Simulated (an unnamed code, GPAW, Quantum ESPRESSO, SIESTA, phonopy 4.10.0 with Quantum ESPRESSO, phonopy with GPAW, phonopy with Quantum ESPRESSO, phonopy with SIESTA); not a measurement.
# PtSe2 (Sudovikovite): zone-centre modes from displaced atoms

Is this structure of PtSe2 (Sudovikovite) stable at the zone centre, and do the programs agree?

Program: Quantum ESPRESSO 7.5. Level of theory: DFT LDA, scalar-relativistic, plane waves, JTH PAW pseudopotentials (first level). Results are calculated unless marked as measured.

The database entry behind the starting cell has ideal inner coordinates that were not refined, so it need not match the best structure at ambient conditions.

## 1. The structure

Symmetry: P-3m1, No. 164, trigonal system. The conventional cell has a = 3.724 Å, b = 3.724 Å, c = 5.062 Å, α = 90.00°, β = 90.00°, γ = 120.00°. Nearest to Pt lie 6 Se at 2.49 Å. Nearest to Se lie 3 Pt at 2.49 Å. Farther neighbours and most contacts between anions are not listed.

Coordinates:

```cif
data_structure
_symmetry_space_group_name_H-M 'P 1'
_symmetry_Int_Tables_number 1
_cell_length_a 3.7240
_cell_length_b 3.7240
_cell_length_c 5.0620
_cell_angle_alpha 90.000
_cell_angle_beta 90.000
_cell_angle_gamma 120.000
_cell_volume 60.80
loop_
_atom_site_label
_atom_site_type_symbol
_atom_site_fract_x
_atom_site_fract_y
_atom_site_fract_z
_atom_site_occupancy
Pt1 Pt 0.00000 0.00000 0.00000 1
Se2 Se 0.33333 0.66667 0.25000 1
Se3 Se 0.66667 0.33333 0.75000 1
```

## 2. A probe with smearing

A cheap run with smearing and empty bands tells whether the crystal has a gap, which sets the smearing width and the k meshes later on.

This step: DFT LDA, scalar-relativistic, plane waves, PAW; PAW set soft_1 (unnamed code).

Input file input.yaml:

```yaml
crystal:
  lattice:
    - [3.724, 0.0, 0.0]
    - [-1.862, 3.2250786037, 0.0]
    - [0.0, 0.0, 5.062]
  atoms:
    - { symbol: Pt, position: [0.0, 0.0, 0.0] }
    - { symbol: Se, position: [0.3333333333, 0.6666666667, 0.25] }
    - { symbol: Se, position: [0.6666666667, 0.3333333333, 0.75] }
kpoints:
  mp_grid: { grid: [6, 6, 4] }
hamiltonian:
  xc: lda
  pseudopotentials: { kind: paw, paw: { folder: soft_1 }, xc_functional: pbe }
scf:
  occupations: { method: gaussian, width: 0.1 }
output:
  forces: true
  stress: true
  eigenvalues: true
```

On the command line:

```console
$ dft run input.yaml --threads 4 --pin off --max-ram 9216MiB --backend cpu --events-out ev --progress --plain --runs-dir out
```

Numbers of over 12 decimals in the logs are rounded to 6 here.

The log of the run:

```text
Engine: dft, aarch64-unknown-linux-gnu
Pseudopotentials: kind: paw
Pseudopotential: Pt, paw, valence charge 18, recommended cutoff 420 eV (normal), soft_1/Pt.paw
Pseudopotential: Se, paw, valence charge 16, recommended cutoff 420 eV (normal), soft_1/Se.paw
Functional definition: SPW92
  exchange = slater_x
  correlation = pw_c
Crystal: 3 atoms, lattice volume = 60.796 Å³
Basis set: ecut = 420 eV, 1205 PW (Γ)
Bands: 30, of which v1, the nominal top of the filled ones, is band 25 counted from 1 (24 counted from 0)
Symmetry: 12 space group operations
Space group: P-3m1 (ITA 164), of the structure as read, at distance tolerance 3.9e-5 Å
k-points: 24 of 144
Non-local potential: Pt, projectors of the file, l = 0: 3, l = 1: 2, l = 2: 2, l = 3: 1
Non-local potential: Se, projectors of the file, l = 0: 2, l = 1: 2, l = 2: 3, l = 3: 1
[...]
E_closure    = -0.000000  (closes the sum)
  Σ components = -23014.049203   (vs F -23014.049203, Δ=0.00e0)
--- Forces (eV/Å), atoms counted from 1 ---
  atom   1  Pt    -0.00000000     0.00000000     0.00000000
  atom   2  Se    -0.00000000     0.00000000     0.18571797
  atom   3  Se     0.00000000    -0.00000000    -0.18571797
  max |Σ_I F_I| component: 2.89e-18 eV/Å
--- Stress (GPa, compression-positive) ---
       -0.127344       0.000000      -0.000000
       -0.000000      -0.127344       0.000000
        0.000000       0.000000      -1.196266
  P = ⅓ Tr σ = -0.4837 GPa (-4.837 kbar)
--- Band table (eV; the first three rows and the last of 24) ---
  k-point 0: bands = [... 21 lower, 10.0832, 11.5855, 11.5855, 13.0478, 14.1006, 14.1006, 16.1614, 16.6418, ... 1 higher]
  k-point 1: bands = [... 21 lower, 10.0058, 11.3511, 11.3511, 11.8415, 14.5181, 14.5181, 16.6424, 17.8461, ... 1 higher]
  k-point 2: bands = [... 21 lower, 9.6496, 10.9192, 11.1501, 11.1501, 14.9471, 14.9471, 17.3741, 18.8523, ... 1 higher]
  k-point 23: bands = [... 21 lower, 8.4373, 9.0016, 10.1568, 10.1568, 14.6343, 14.6343, 19.1237, 19.8725, ... 1 higher]
[key lines of the parts left out:]
SCF converged after 7 iterations
Free energy (F): -23014.049203 eV
Fermi energy:    12.628930 eV
```

The job ended after 0.76 s (4 threads of Arm Neoverse V2, shared host; peak memory 0.35 GiB).

Worked out from the results:

```yaml
pressure: -0.4837 GPa
volume_per_atom: 20.27 Å³
gap_on_the_k_mesh: 0 eV
```

No gap opens on this mesh, so smearing is kept; the start stands at -0.48 GPa.

## 3. The level's own cell, Quantum ESPRESSO LDA

A level has its own equilibrium cell, which is sought here; levels that aren't relaxed below take the first one's cell. Plane waves with JTH PAW potentials: the basis doesn't move with the atoms and converges with the cutoff.

This step: DFT LDA, scalar-relativistic, plane waves, JTH PAW pseudopotentials (Quantum ESPRESSO 7.5).

Input file relax.py:

```python
import os
import numpy as np
from ase.io import read, write
from ase.calculators.espresso import Espresso, EspressoProfile
from ase.constraints import FixSymmetry
from ase.optimize import BFGS
from ase.filters import FrechetCellFilter

def calculator(label):
    return Espresso(profile=EspressoProfile(command='mpirun -n 4 pw.x -nk 4', pseudo_dir=os.path.abspath('pseudo')), directory=label,
                    pseudopotentials={'Pt': 'Pt.upf', 'Se': 'Se.upf'}, kpts=(15, 15, 8),
                    input_data=dict(ecutwfc=54.0, ecutrho=270.0, occupations='smearing', smearing='fd', degauss=0.00735, conv_thr=1e-10,
                                    mixing_beta=0.7, electron_maxstep=200, tprnfor=True, tstress=True, disk_io='none'))

atoms = read('POSCAR')
atoms.set_constraint(FixSymmetry(atoms, symprec=1e-3))
atoms.calc = calculator('relax')
opt = BFGS(FrechetCellFilter(atoms), trajectory='relax.traj')
if not opt.run(fmax=0.002, steps=80):
    raise RuntimeError('relaxation not converged')
print('cell', atoms.cell.cellpar().round(4), 'volume per atom', round(atoms.get_volume() / len(atoms), 4))
```

Input file POSCAR:

```
Pt Se
 1.0000000000000000
     3.7240000000000002    0.0000000000000000    0.0000000000000000
    -1.8620000000000001    3.2250786037000001    0.0000000000000000
     0.0000000000000000    0.0000000000000000    5.0620000000000003
 Pt  Se 
   1   2
Direct
  0.0000000000000000  0.0000000000000000  0.0000000000000000
  0.3333333333000000  0.6666666667000000  0.2500000000000000
  0.6666666667000000  0.3333333333000000  0.7500000000000000
```

On the command line:

```console
$ python relax.py
```

The log of the run:

```text
[banners, grids, parts of the stress and lines that vanish by symmetry left out]
[clock times left out]
Step          Energy          fmax
BFGS:    0   -14867.739173        0.227478
BFGS:    1   -14867.740833        0.193111
BFGS:    2   -14867.749810        0.343413
BFGS:    3   -14867.753178        0.370222
[...]
BFGS:   10   -14867.775540        0.016412
BFGS:   11   -14867.775568        0.001888
cell [  3.7441   3.7441   4.7535  90.      90.     120.    ] volume per atom 19.2365
```

Relaxation path:

```csv
step,energy less that of the first step (eV),largest force (eV/Å),volume (Å³)
1,0.0000,0.2275,60.80
2,-0.0017,0.1932,60.78
3,-0.0106,0.0645,60.44
4,-0.0140,0.1284,60.09
5,-0.0229,0.2430,58.69
6,-0.0269,0.1949,58.08
7,-0.0302,0.0494,57.69
8,-0.0314,0.0068,57.65
9,-0.0345,0.0668,57.58
10,-0.0360,0.0559,57.61
11,-0.0364,0.0175,57.69
12,-0.0364,0.0020,57.71
```

```csv
"conventional cell, symmetrised",before,after,change
a (Å),3.724,3.744,+0.5 %
b (Å),3.724,3.744,+0.5 %
c (Å),5.062,4.753,-6.1 %
volume (Å³/atom),20.27,19.24,-5.1 %
```

The atoms that moved most (Å, as changes of fractional coordinates times the final cell):

```csv
atom,dx,dy,dz,length
Se2,0.000,0.000,0.075,0.075
Se3,0.000,0.000,-0.075,0.075
```

Final coordinates:

```
CELL_PARAMETERS angstrom
3.74414 0.00000 0.00000
-1.87207 3.24252 0.00000
0.00000 0.00000 4.75348
ATOMIC_POSITIONS crystal
Pt 0.00000 0.00000 0.00000
Se 0.33333 0.66667 0.26571
Se 0.66667 0.33333 0.73429
```

Numbers from this step:

```yaml
volume_per_atom: 19.24 Å³
```

The cutoff is raised for this step, since the stress converges more slowly than the forces and a low one would shrink the cell.

## 4. Displaced cells, Quantum ESPRESSO LDA (own cell)

At the zone centre all cells move alike, so single atoms of the unit cell are moved, by 0.02 Å along the few directions that symmetry leaves unlike.

Input file forces.py:

```python
import os
import numpy as np
from ase.io import read, write
from ase.calculators.espresso import Espresso, EspressoProfile
from glob import glob

def calculator(label):
    return Espresso(profile=EspressoProfile(command='mpirun -n 4 pw.x -nk 4', pseudo_dir=os.path.abspath('pseudo')), directory=label,
                    pseudopotentials={'Pt': 'Pt.upf', 'Se': 'Se.upf'}, kpts=(15, 15, 8),
                    input_data=dict(ecutwfc=40.0, ecutrho=200.0, occupations='smearing', smearing='fd', degauss=0.00735, conv_thr=1e-10,
                                    mixing_beta=0.7, electron_maxstep=200, tprnfor=True, tstress=False, disk_io='none'))

forces = []
for name in sorted(glob('POSCAR-*')):
    atoms = read(name, format='vasp')
    atoms.calc = calculator(name.replace('POSCAR', 'disp'))
    forces.append(atoms.get_forces())
    print(name, 'energy', round(atoms.get_potential_energy(), 6), 'eV  largest force', round(float(abs(forces[-1]).max()), 5), 'eV/A', flush=True)
np.save('forces.npy', np.array(forces))
```

Input file POSCAR:

```
Pt Se
 1.0000000000000000
     3.7441425959634453    0.0000000000000000    0.0000000000000000
    -1.8720712979817227    3.2425226034957588    0.0000000000000000
     0.0000000000000000    0.0000000000000000    4.7534764000000003
 Pt  Se 
   1   2
Direct
  0.0000000000000000  0.0000000000000000  0.0000000000000000
  0.3333333333333332  0.6666666666666665  0.2657109000000000
  0.6666666666666665  0.3333333333333333  0.7342891000000000
```

Input file displace.py:

```python
import phonopy
from phonopy.interface.calculator import read_crystal_structure, write_supercells_with_displacements

cell, info = read_crystal_structure('POSCAR', interface_mode='vasp')
ph = phonopy.Phonopy(cell, supercell_matrix=[1, 1, 1], primitive_matrix='P')
ph.generate_displacements(distance=0.02)
write_supercells_with_displacements('vasp', ph.supercell, ph.supercells_with_displacements)
ph.save('phonopy_disp.yaml')
print(len(ph.supercells_with_displacements), 'displaced supercells of', len(ph.supercell), 'atoms')
```

On the command line:

```console
$ python displace.py
$ python forces.py
```

The log of the run:

```text
POSCAR-001 energy -14867.769941 eV  largest force 0.24423 eV/A
POSCAR-002 energy -14867.771289 eV  largest force 0.15283 eV/A
POSCAR-003 energy -14867.771122 eV  largest force 0.16598 eV/A
```

The largest force components lie between 0.15 and 0.24 eV/Å. The forces are taken at 40 Ry, well under the cutoff of the relaxation, so they carry a larger basis error.

## 5. Force constants by phonopy, Quantum ESPRESSO LDA (own cell)

Forces over shifts give the constants, symmetry fills in the rest, and the drift of the forces is removed so that the acoustic modes vanish at Γ.

Input file phonons.py:

```python
import numpy as np
import phonopy

ph = phonopy.load('phonopy_disp.yaml', produce_fc=False, is_nac=False)
f = np.load('forces.npy')
ph.forces = f - f.mean(axis=1, keepdims=True)
ph.produce_force_constants()
ph.symmetrize_force_constants()
ph.run_qpoints([[0, 0, 0]])
print('THz', np.round(ph.qpoints.frequencies[0], 3))
ph.set_irreps([0, 0, 0], degeneracy_tolerance=0.05)
ph.show_irreps()
```

On the command line:

```console
$ python phonons.py
```

The log of the run:

```text
THz [-0.    -0.    -0.     4.873  4.873  6.225  6.594  6.594  6.598]

-------------------------------
  Irreducible representations
-------------------------------
q-point: [0. 0. 0.]
Point group: -3m
Point group at q-point: -3m

Original rotation matrices:

     1         2         3         4         5         6
 --------  --------  --------  --------  --------  --------
  1  0  0  -1  0  0   0 -1  0   0  1  0  -1  1  0   1 -1  0
  0  1  0   0 -1  0   1 -1  0  -1  1  0  -1  0  0   1  0  0
  0  0  1   0  0 -1   0  0  1   0  0 -1   0  0  1   0  0 -1

     7         8         9        10        11        12
 --------  --------  --------  --------  --------  --------
  0  1  0   0 -1  0   1 -1  0  -1  1  0  -1  0  0   1  0  0
  1  0  0  -1  0  0   0 -1  0   0  1  0  -1  1  0   1 -1  0
  0  0 -1   0  0  1   0  0 -1   0  0  1   0  0 -1   0  0  1

Transformation matrix:

 1.000  0.000  0.000
 0.000  1.000  0.000
 0.000  0.000  1.000

Rotation matrices after transformation matrix:

     E         i        C3        S6        C3        S6
 --------  --------  --------  --------  --------  --------
  1  0  0  -1  0  0   0 -1  0   0  1  0  -1  1  0   1 -1  0
  0  1  0   0 -1  0   1 -1  0  -1  1  0  -1  0  0   1  0  0
  0  0  1   0  0 -1   0  0  1   0  0 -1   0  0  1   0  0 -1

    C2'       sgd       C2'       sgd       C2'       sgd
 --------  --------  --------  --------  --------  --------
  0  1  0   0 -1  0   1 -1  0  -1  1  0  -1  0  0   1  0  0
  1  0  0  -1  0  0   0 -1  0   0  1  0  -1  1  0   1 -1  0
  0  0 -1   0  0  1   0  0 -1   0  0  1   0  0 -1   0  0  1

Character table:

  1 (  -0.000): Not found. Try adjusting tolerance value in IRREPS.
    ( 3,   0.0) ( 3, 180.0) ( 0,   0.0) ( 0,   0.0) ( 0,   0.0) ( 0,   0.0)
    ( 1, 180.0) ( 1,   0.0) ( 1, 180.0) ( 1,   0.0) ( 1, 180.0) ( 1,   0.0)

  4 (   4.873): Eg
    ( 2,   0.0) ( 2,   0.0) ( 1, 180.0) ( 1, 180.0) ( 1, 180.0) ( 1, 180.0)
    ( 0,   0.0) ( 0,   0.0) ( 0,   0.0) ( 0,   0.0) ( 0,   0.0) ( 0,   0.0)

  6 (   6.225): A1g
    ( 1,   0.0) ( 1,   0.0) ( 1,   0.0) ( 1,   0.0) ( 1,   0.0) ( 1,   0.0)
    ( 1,   0.0) ( 1,   0.0) ( 1,   0.0) ( 1,   0.0) ( 1,   0.0) ( 1,   0.0)

  7 (   6.594): Not found. Try adjusting tolerance value in IRREPS.
    ( 3,   0.0) ( 3, 180.0) ( 0,   0.0) ( 0,   0.0) ( 0,   0.0) ( 0,   0.0)
    ( 1, 180.0) ( 1,   0.0) ( 1, 180.0) ( 1,   0.0) ( 1, 180.0) ( 1,   0.0)
```

Worked out from the results:

| Property | Result |
| --- | --- |
| highest optical zone-centre mode (no LO-TO term) | 220.1 cm⁻¹ |
| lowest optical zone-centre mode | 162.6 cm⁻¹ |

No LO-TO term; unit eigenvectors of the mass-weighted matrix. Modes at Γ, with each element's share of the kinetic energy:

```csv
mode,frequency (cm⁻¹),Pt %,Se %
1,0.0,55,45
2,0.0,55,45
3,0.0,55,45
4,162.6,0,100
5,162.6,0,100
6,207.7,0,100
7,220.0,45,55
8,220.0,45,55
9,220.1,45,55
```

Displacements in mode 4 (162.6 cm⁻¹), the largest set to 1:
```
Pt1  0.00  0.00  0.00
Se2 -0.41 -1.00  0.00
Se3  0.41  1.00  0.00
```

Displacements in mode 6 (207.7 cm⁻¹), the largest set to 1:
```
Pt1  0.00  0.00  0.00
Se2  0.00  0.00 -1.00
Se3  0.00  0.00  1.00
```

The lowest optical mode at Γ lies at 163 cm⁻¹.

## 6. The level's own cell, GPAW LDA

A level has its own equilibrium cell, which is sought here; levels that aren't relaxed below take the first one's cell. Plane waves don't move with the atoms and converge with the cutoff; the PAW setups add fixed atomic parts.

This step: DFT LDA, scalar-relativistic, plane waves, GPAW PAW setups (GPAW 26.7.0).

Input file relax.py:

```python
import os
import numpy as np
from ase.io import read, write
from gpaw import GPAW, PW, FermiDirac
from ase.constraints import FixSymmetry
from ase.optimize import BFGS
from ase.filters import FrechetCellFilter

def calculator(label):
    return GPAW(mode=PW(650), xc='LDA', kpts={'size': (15, 15, 10), 'gamma': True}, occupations=FermiDirac(0.1),
                convergence={'forces': 1e-4, 'density': 1e-7}, maxiter=200, txt=label + '.txt')

atoms = read('POSCAR')
atoms.set_constraint(FixSymmetry(atoms, symprec=1e-3))
atoms.calc = calculator('relax')
opt = BFGS(FrechetCellFilter(atoms), trajectory='relax.traj')
if not opt.run(fmax=0.002, steps=80):
    raise RuntimeError('relaxation not converged')
print('cell', atoms.cell.cellpar().round(4), 'volume per atom', round(atoms.get_volume() / len(atoms), 4))
```

POSCAR is that of step 4.

On the command line:

```console
$ mpirun -n 4 gpaw python relax.py
```

The log of the run:

```text
[clock times left out]
Step          Energy          fmax
BFGS:    0      -17.491726        0.070211
BFGS:    1      -17.491937        0.047607
BFGS:    2      -17.492096        0.007360
BFGS:    3      -17.492097        0.007008
BFGS:    4      -17.492110        0.003281
BFGS:    5      -17.492110        0.002864
BFGS:    6      -17.492113        0.002427
BFGS:    7      -17.492115        0.001434
cell [  3.7391   3.7391   4.7565  90.      90.     120.    ] volume per atom 19.1971
cell [  3.7391   3.7391   4.7565  90.      90.     120.    ] volume per atom 19.1971
cell [  3.7391   3.7391   4.7565  90.      90.     120.    ] volume per atom 19.1971
cell [  3.7391   3.7391   4.7565  90.      90.     120.    ] volume per atom 19.1971
```

Relaxation path:

```csv
step,energy less that of the first step (eV),largest force (eV/Å),volume (Å³)
1,0.0000,0.0566,57.71
2,-0.0002,0.0375,57.66
3,-0.0004,0.0005,57.56
4,-0.0004,0.0003,57.56
5,-0.0004,0.0033,57.57
6,-0.0004,0.0029,57.57
7,-0.0004,0.0005,57.58
8,-0.0004,0.0002,57.59
```

```csv
"conventional cell, symmetrised",before,after,change
a (Å),3.744,3.739,-0.1 %
b (Å),3.744,3.739,-0.1 %
c (Å),4.753,4.756,+0.1 %
volume (Å³/atom),19.24,19.20,-0.2 %
```

The relaxed structure:

```xyz
3
Lattice="3.7391 0.0000 0.0000 -1.8696 3.2382 0.0000 0.0000 0.0000 4.7565" Properties=species:S:1:pos:R:3 pbc="T T T"
Pt    0.0000    0.0000    0.0000
Se    0.0000    2.1588    1.2608
Se    1.8696    1.0794    3.4956
```

Worked out from the results:

```yaml
volume_per_atom: 19.20 Å³
```

Its volume is 0.2 % below that of the first level. The cutoff is raised for this step, since the stress converges more slowly than the forces and a low one would shrink the cell.

## 7. Forces on displaced atoms, GPAW LDA (own cell)

Input file forces.py:

```python
import os
import numpy as np
from ase.io import read, write
from gpaw import GPAW, PW, FermiDirac
from glob import glob
from ase.parallel import parprint, world

def calculator(label):
    return GPAW(mode=PW(600), xc='LDA', kpts={'size': (15, 15, 10), 'gamma': True}, occupations=FermiDirac(0.1),
                convergence={'forces': 1e-4, 'density': 1e-7}, maxiter=200, txt=label + '.txt')

forces = []
for name in sorted(glob('POSCAR-*')):
    atoms = read(name, format='vasp')
    atoms.calc = calculator(name.replace('POSCAR', 'disp'))
    forces.append(atoms.get_forces())
    parprint(name, 'energy', round(atoms.get_potential_energy(), 6), 'eV  largest force', round(float(abs(forces[-1]).max()), 5), 'eV/A', flush=True)
if world.rank == 0:
    np.save('forces.npy', np.array(forces))
```

Input file POSCAR:

```
Pt Se
 1.0000000000000000
     3.7391392872470472    0.0000000000000000    0.0000000000000000
    -1.8695696186235236    3.2381896254781384    0.0000000000000000
     0.0000000000000000    0.0000000000000000    4.7564593999999989
 Pt  Se 
   1   2
Direct
  0.0000000000000000  0.0000000000000000  0.0000000000000000
  0.3333333333333333  0.6666666666666666  0.2650796000000000
  0.6666666666666666  0.3333333333333333  0.7349204000000000
```

displace.py is that of step 4.

On the command line:

```console
$ python displace.py
$ mpirun -n 4 gpaw python forces.py
```

The log of the run:

```text
POSCAR-001 energy -17.475102 eV  largest force 0.24058 eV/A
POSCAR-002 energy -17.476293 eV  largest force 0.15363 eV/A
POSCAR-003 energy -17.476388 eV  largest force 0.16076 eV/A
```

Numbers from this step:

| Item | Value |
| --- | --- |
| net force left over, by displaced cell | 0, 0, 1.00e-5 eV/Å |

The largest force components lie between 0.15 and 0.24 eV/Å.

[end of part 1 of 2]

[Host names and launcher messages were left out of these logs when they were recorded.]

[Logs are printed without paths, hosts, clocks, repeated set-up lines and the standing remarks that a program may print on its own settings, such as how far it seeks lower states.]

[Hosts, paths, dates, database ids (printed as entryN), source tags and the programs' standing remarks are cut or masked in the printed files.]
